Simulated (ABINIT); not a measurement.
**AgCl (Pm-3m): G0W0 with ABINIT, start to end**

How does a plane-wave GW calculation on AgCl (Pm-3m) run from the first input to the gap?

Calculated with ABINIT 10.8.3; LDA and many-body steps on it, plane waves.

Most raw output is cut from this account.

## (1) Set-up

It takes space group Pm-3m (No. 221, cubic). The conventional cell has a = 3.434 Å, b = 3.434 Å, c = 3.434 Å, α = 90.00°, β = 90.00°, γ = 90.00°. Nearest to Ag lie 8 Cl at 2.97 Å. Cl has 8 Ag at 2.97 Å nearest. Farther neighbours and most contacts between anions are not listed.

As a file:

```cif
data_structure
_symmetry_space_group_name_H-M 'P 1'
_symmetry_Int_Tables_number 1
_cell_length_a 3.4340
_cell_length_b 3.4340
_cell_length_c 3.4340
_cell_angle_alpha 90.000
_cell_angle_beta 90.000
_cell_angle_gamma 90.000
_cell_volume 40.49
loop_
_atom_site_label
_atom_site_type_symbol
_atom_site_fract_x
_atom_site_fract_y
_atom_site_fract_z
_atom_site_occupancy
Ag1 Ag 0.00000 0.00000 0.00000 1
Cl2 Cl 0.50000 0.50000 0.50000 1
```

The cell and positions are those that the Materials Project relaxed with its own functionals (PBE, PBE+U or r2SCAN), kept fixed. This is not the form that AgCl usually takes at ambient conditions.

## (2) Ground state

This step: ABINIT 10.8.3; DFT, LDA, plane waves, norm-conserving pseudopotentials.

The ground-state density comes first.

Input file run.abi:

```
acell 3*1.0 Angstrom
rprim 
  3.433973000000 0.000000000000 0.000000000000
  0.000000000000 3.433973000000 0.000000000000
  0.000000000000 0.000000000000 3.433973000000
ntypat 2
znucl 47 17
natom 2
typat 1 2
xred 
  0.000000000000 0.000000000000 0.000000000000
  0.500000000000 0.500000000000 0.500000000000
pp_dirpath "pseudos"
pseudos "Ag.upf, Cl.upf"
ecut 39
ngkpt 6 6 6
nshiftk 1
shiftk 0 0 0
kptopt 1
chksymbreak 0
nband 18
occopt 1
tolvrs 1e-10
nstep 60
prtwf 0
optforces 0
optstress 0
indata_prefix "in"
outdata_prefix "out"
tmpdata_prefix "tmp"
```

Command:

```
OMP_NUM_THREADS=1 mpirun -n 4 abinit run.abi > log
```

It took 8.9 s on 4 MPI ranks of Arm Neoverse V2, shared host; peak memory 0.29 GiB.

This step gave:

- total energy: -4663.9801 eV
- gap: 0.2732 eV
- k of the valence top: 0.5, 0, 0
- k of the conduction bottom: 0, 0, 0
- least direct gap: 1.787 eV

The gap is indirect, with the least direct gap 1.51 eV higher.

## (3) Bands along the symmetry lines

The cheap functional maps the bands first; the places of the edges decide which points the dearer methods must see.

Input file run.abi:

```
acell 3*1.0 Angstrom
rprim 
  3.433973000000 0.000000000000 0.000000000000
  0.000000000000 3.433973000000 0.000000000000
  0.000000000000 0.000000000000 3.433973000000
ntypat 2
znucl 47 17
natom 2
typat 1 2
xred 
  0.000000000000 0.000000000000 0.000000000000
  0.500000000000 0.500000000000 0.500000000000
pp_dirpath "pseudos"
pseudos "Ag.upf, Cl.upf"
ecut 39
iscf -2
irdden 1
kptopt 0
nkpt 50
kpt 
  0.00000000 0.00000000 0.00000000
  0.00000000 0.06250000 0.00000000
  0.00000000 0.12500000 0.00000000
  0.00000000 0.18750000 0.00000000
  0.00000000 0.25000000 0.00000000
  0.00000000 0.31250000 0.00000000
  0.00000000 0.37500000 0.00000000
  0.00000000 0.43750000 0.00000000
  0.00000000 0.50000000 0.00000000
  0.06250000 0.50000000 0.00000000
  0.12500000 0.50000000 0.00000000
  0.18750000 0.50000000 0.00000000
  0.25000000 0.50000000 0.00000000
  0.31250000 0.50000000 0.00000000
  0.37500000 0.50000000 0.00000000
  0.43750000 0.50000000 0.00000000
  0.50000000 0.50000000 0.00000000
  0.43750000 0.43750000 0.00000000
  0.37500000 0.37500000 0.00000000
  0.31250000 0.31250000 0.00000000
  0.25000000 0.25000000 0.00000000
  0.18750000 0.18750000 0.00000000
  0.12500000 0.12500000 0.00000000
  0.06250000 0.06250000 0.00000000
  0.00000000 0.00000000 0.00000000
  0.06250000 0.06250000 0.06250000
  0.12500000 0.12500000 0.12500000
  0.18750000 0.18750000 0.18750000
  0.25000000 0.25000000 0.25000000
  0.31250000 0.31250000 0.31250000
  0.37500000 0.37500000 0.37500000
  0.43750000 0.43750000 0.43750000
  0.50000000 0.50000000 0.50000000
  0.43750000 0.50000000 0.43750000
  0.37500000 0.50000000 0.37500000
  0.31250000 0.50000000 0.31250000
  0.25000000 0.50000000 0.25000000
  0.18750000 0.50000000 0.18750000
  0.12500000 0.50000000 0.12500000
  0.06250000 0.50000000 0.06250000
  0.00000000 0.50000000 0.00000000
  0.50000000 0.50000000 0.50000000
  0.50000000 0.50000000 0.43750000
  0.50000000 0.50000000 0.37500000
  0.50000000 0.50000000 0.31250000
  0.50000000 0.50000000 0.25000000
  0.50000000 0.50000000 0.18750000
  0.50000000 0.50000000 0.12500000
  0.50000000 0.50000000 0.06250000
  0.50000000 0.50000000 0.00000000
istwfk *1
nband 20
nbdbuf 2
tolwfr 1e-08
nstep 40
prtwf 0
prtvol 0
indata_prefix "in"
outdata_prefix "out"
tmpdata_prefix "tmp"
```

Run time: 11 s. Hardware: 4 MPI ranks; peak memory 0.29 GiB.

This step gave:

```yaml
gap: 0.2732 eV
k_of_the_valence_top: 0, 0.5, 0
k_of_the_conduction_bottom: 0, 0, 0
least_direct_gap: 1.787 eV
```

The gap is 0.273 eV, as in the run before at this level.

Electronic bands along the path, in eV, zero at the top of the highest filled band:

```csv
point,band 10,band 11,band 12,band 13,band 14,band 15,band 16,band 17
Γ,-1.85,-1.51,-1.51,-1.51,0.27,9.17,9.17,13.34
halfway,-1.94,-1.82,-0.57,-0.57,2.25,8.36,9.16,11.08
X,-1.80,-1.47,0.00,0.00,4.62,5.28,9.14,9.69
halfway,-1.98,-1.52,-1.39,-0.35,3.79,6.51,9.24,10.50
M,-2.14,-2.14,-1.54,-0.87,2.52,8.67,8.67,10.33
halfway,-2.00,-1.66,-1.57,-0.42,3.49,7.51,9.28,10.58
Γ,-1.85,-1.51,-1.51,-1.51,0.27,9.17,9.17,13.34
halfway,-2.19,-1.98,-0.80,-0.80,3.68,8.04,8.04,9.99
R,-1.52,-0.19,-0.19,-0.19,4.51,4.51,4.51,6.39
halfway,-2.01,-1.90,-1.34,-0.16,3.79,6.66,6.74,11.96
X,-1.80,-1.47,0.00,0.00,4.62,5.28,9.14,9.69
jump to R,-1.52,-0.19,-0.19,-0.19,4.51,4.51,4.51,6.39
halfway,-1.53,-1.20,-1.20,-0.38,3.03,6.34,6.34,10.12
M,-2.14,-2.14,-1.54,-0.87,2.52,8.67,8.67,10.33
```

## (4) Empty states on the mesh, 4×4×4 mesh, 141 bands

The sums over transitions need many empty states on a uniform mesh; this step solves for them.

Input file run.abi:

```
acell 3*1.0 Angstrom
rprim 
  3.433973000000 0.000000000000 0.000000000000
  0.000000000000 3.433973000000 0.000000000000
  0.000000000000 0.000000000000 3.433973000000
ntypat 2
znucl 47 17
natom 2
typat 1 2
xred 
  0.000000000000 0.000000000000 0.000000000000
  0.500000000000 0.500000000000 0.500000000000
pp_dirpath "pseudos"
pseudos "Ag.upf, Cl.upf"
ecut 39
ngkpt 4 4 4
nshiftk 1
shiftk 0 0 0
kptopt 1
chksymbreak 0
irdden 1
istwfk *1
nband 141
prtvol 0
optdriver 6
gwr_task "HDIAGO"
paral_kgb 0
occopt 1
indata_prefix "in"
outdata_prefix "out"
tmpdata_prefix "tmp"
```

The job ended after 66 s (4 MPI ranks; peak memory 2.4 GiB).

Numbers from this step:

- gap: 0.2732 eV
- k of the valence top: 0.5, 0, 0
- k of the conduction bottom: 0, 0, 0
- least direct gap: 1.787 eV
- k points computed: 10
- lowest point of the top converged band, above the valence top: 106.5459 eV

On this mesh the gap is 0.273 eV.

## (5) Screening, 4×4×4 mesh, 133 bands, screening to 217.7 eV

The RPA dielectric matrix is built and inverted for each q.

This step: RPA screening on LDA, plane waves, norm-conserving pseudopotentials.

Edit run.abi of step 4 so:

```diff
@@ -20,10 +20,11 @@
 chksymbreak 0
-irdden 1
 istwfk *1
-nband 141
-prtvol 0
-optdriver 6
-gwr_task "HDIAGO"
-paral_kgb 0
 occopt 1
+irdwfk 1
+optdriver 3
+nband 133
+ecuteps 8
+inclvkb 2
+awtr 1
+symchi 1
 indata_prefix "in"
```

Run time: 53 s. Hardware: 4 MPI ranks; peak memory 0.96 GiB; 3.5 min of CPU time.

Numbers from this step:

| Quantity | Value |
| --- | --- |
| ε∞ with local fields, on this mesh, along the program's q direction | 8.339 |
| the same without local fields | 8.823 |
| plasma frequency | 29.75 eV |
| plane waves in the screening matrix | 305 |

Local fields lower ε∞ by 5 %. On a Γ-centred mesh this coarse the value itself is usually too large, while a short band sum pulls it down.

## (6) Self-energy, 4×4×4 mesh, 133 bands, screening to 217.7 eV

The self-energy is evaluated for the states that the input lists, and the levels follow from it, in one-shot runs by the linearised quasiparticle equation.

This step: G0W0 on LDA, plane waves, norm-conserving pseudopotentials.

Edit run.abi of step 5 so:

```diff
@@ -23,8 +23,17 @@
 irdwfk 1
-optdriver 3
+optdriver 4
 nband 133
+gwcalctyp 0
+ecutsigx 39
+symsigma 1
+nkptgw 2
+kptgw 
+  0.5000000000 0.0000000000 0.0000000000
+  0.0000000000 0.0000000000 0.0000000000
+bdgw 
+  12 15
+  11 16
 ecuteps 8
-inclvkb 2
-awtr 1
-symchi 1
+irdscr 1
+ppmodel 1
 indata_prefix "in"
```

Wall time 19 s (4 MPI ranks); peak memory 1 GiB.

Numbers from this step:

```
G0W0 gap on the points computed              : 1.794 eV
starting gap on the mesh                     : 0.2732 eV
k of the valence top                         : 0.5, 0, 0
k of the conduction bottom                   : 0, 0, 0
Z at the valence top                         : 0.786
Z at the conduction bottom                   : 0.818
least direct G0W0 gap on the computed points : 3.384 eV
```

The gap on the mesh goes from 0.27 eV to 1.79 eV, a correction of +1.52 eV.

Limits: finite bands, cutoff and mesh; d shell near the gap, gap tends to lie low; no spin-orbit coupling; coarse k mesh. v1 is the top filled band, c1 the lowest empty one. Levels before and after the correction, in eV, zero at the valence-band top of each column:

```csv
,conduction bottom,valence top
Kohn-Sham,0.27,0.00
G0W0,1.79,0.00
```

```csv
,level,energy (eV)
Kohn-Sham,(0.5 0 0) v2-v1,0.000
Kohn-Sham,(0.5 0 0) c1,4.617
Kohn-Sham,(0.5 0 0) c2,5.281
Kohn-Sham,Γ v3-v1,-1.514
Kohn-Sham,Γ c1,0.273
Kohn-Sham,Γ c2-c3,9.173
G0W0,(0.5 0 0) v2-v1,0.000
G0W0,(0.5 0 0) c1,6.078
G0W0,(0.5 0 0) c2,6.931
G0W0,Γ v3-v1,-1.590
G0W0,Γ c1,1.794
G0W0,Γ c2-c3,10.792
```

## (7) Where the time went

Times are wall times on 4 MPI ranks of Arm Neoverse V2, shared host, good to a factor of about two.

```csv
step,time,share,memory (GiB)
ground state,8.9 s,6 %,0.29
bands along the symmetry lines,11 s,7 %,0.29
empty states on the mesh,66 s,42 %,2.4
screening,53 s,33 %,0.96
self-energy,19 s,12 %,1.0
```

## (8) What came out

| Quantity | Value |
| --- | --- |
| LDA gap | 0.27 eV, indirect |
| G0W0 gap on the mesh | 1.79 eV |
| GW settings | 4×4×4 mesh, 133 bands, screening to 217.7 eV, Godby-Needs plasmon pole |
| known limits | not at the basis limit; d shell near the gap, gap tends to lie low; no spin-orbit coupling; coarse k mesh |

**Reading.** G0W0 moves the gap on the mesh from 0.27 eV to 1.79 eV (+1.52 eV), with Z of 0.79 and 0.82 at the edges. Local fields lower the RPA ε∞ on this mesh from 8.82 to 8.34; a Γ-centred mesh this coarse tends to raise both, most where the direct gap is narrow, while a short band sum lowers them. Only 2 of the mesh's irreducible points were corrected, so a valley elsewhere could overtake. Bands and cutoff are finite, so the gap is not at the basis limit. The miss can reach some tenths of an eV and take either sign; the mesh is an error of its own. In the G0W0 run levels were corrected at 2 k points alone, so a gap called «on the mesh» is the least over those, and an edge elsewhere would be missed. The 4×4×4 mesh is coarse for this cell, which bears on the long-range parts of exchange and screening. A d shell, filled or nearly so, lies near the gap. One-shot GW converges very slowly in bands there, not always from below, and on a semilocal start the gap tends to come out low; starts rich in exact exchange can overshoot instead. The many-body steps are scalar-relativistic: spin-orbit coupling is not in them.

[Paths, hosts, dates, memory and timing lines, banners, echoed tables and standing remarks are left out of the program output.]

[Logs are printed without paths, hosts, clocks, repeated set-up lines and the standing remarks that a program may print on its own settings, such as how far it seeks lower states.]

[Runs of the session that timed out or met a known fault of the program may be left out.]

[Hosts, paths, dates, database ids (printed as entryN), source tags and the programs' standing remarks are cut or masked in the printed files.]

[G0W0 gaps are taken among the corrected bands and points alone; a level outside them can change the order at an edge.]

[Where the unnamed code stands beside ABINIT at settings called matched, ABINIT's density can come from a denser mesh and the files from another edition; pairs whose starting gaps differed by over 0.03 eV were left out, so agreement reads better than it is.]
